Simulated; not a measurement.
# AlIr (Pm-3m): heat capacity C_V against temperature, fitted and tested on a withheld row

System: AlIr (Pm-3m), 1 Al and 1 Ir in the cell. Cell as run: a = 2.989, b = 2.989, c = 2.989 Å, angles 90.0, 90.0, 90.0°, 2 atoms. From the study “AlIr (Pm-3m): phonons and vibrational spectra”.

Method: DFT PBEsol, scalar-relativistic, plane waves, PAW. Settings shared by all rows: cutoff 420 eV, 12×12×12 k-mesh, 4×4×4 q-mesh, Methfessel-Paxton occupations, smearing width 0.15 eV. Spin-orbit coupling is left out, which can matter for the heavy elements here. These are harmonic frequencies at zero temperature: anharmonic shifts, linewidths and thermal expansion are left out.

Harmonic thermodynamic functions per atom, from the density of states. Interpolated from a 4×4×4 q mesh.

The table, with one value held back:

```tsv
temperature (K)	heat capacity C_V (J/mol-atom/K)
0	0.00
50	4.76
100	11.98
200	19.55
300	22.22
400	23.34
500	?
600	24.20
700	24.40
800	24.52
900	24.61
1000	24.67
```

What heat capacity C_V should the row at temperature = 500 K hold? Fit a suitable law to the other rows.

**Law.** At high temperature the harmonic heat capacity approaches 3R as C_V = 3R (1 − Θ²/20T² + b/T⁴), a parabola in 1/T², with Θ the second-moment Debye temperature. Only rows above 0.85 × 3R are used. In symbols, C_V = c0 + c1 w + c2 w², w = 10⁴/T², with heat capacity C_V in J/mol-atom/K.

**Fit.** Least squares on 7 rows gives c0 = 24.9389, c1 = -27.0731 and c2 = 23.456.

```tsv
temperature (K)	w	computed	fit	computed − fit
300	0.11111	22.22	22.220	0.000
400	0.0625	23.34	23.338	0.002
600	0.027778	24.20	24.205	-0.005
700	0.020408	24.40	24.396	0.004
800	0.015625	24.52	24.522	-0.002
900	0.012346	24.61	24.608	0.002
1000	0.01	24.67	24.671	-0.001
```

The intercept, 24.94, stands against 3R = 24.94 J/(mol K). From the linear term, Θ = √(−20 × 10⁴ c1 / c0) = 466 K.

**Prediction.** At temperature = 500 K, w = 0.04, so the law predicts 23.894 J/mol-atom/K. The computed value is 23.89 J/mol-atom/K, within one unit of its last digit of the prediction. The row lies between fitted rows, so this is an interpolation. The miss is of the size of the rounding of the printed values.

Run time: 1.7 min on 4 threads of Arm Neoverse V2, shared host (DFPT phonons, PBEsol, AlIr, 2 atoms, k-mesh 12×12×12, cutoff 420 eV, q-mesh 4×4×4).

[Logs are printed without paths, hosts, clocks, repeated set-up lines and the standing remarks that a program may print on its own settings, such as how far it seeks lower states.]

[Hosts, paths, dates, database ids (printed as entryN), source tags and the programs' standing remarks are cut or masked in the printed files.]
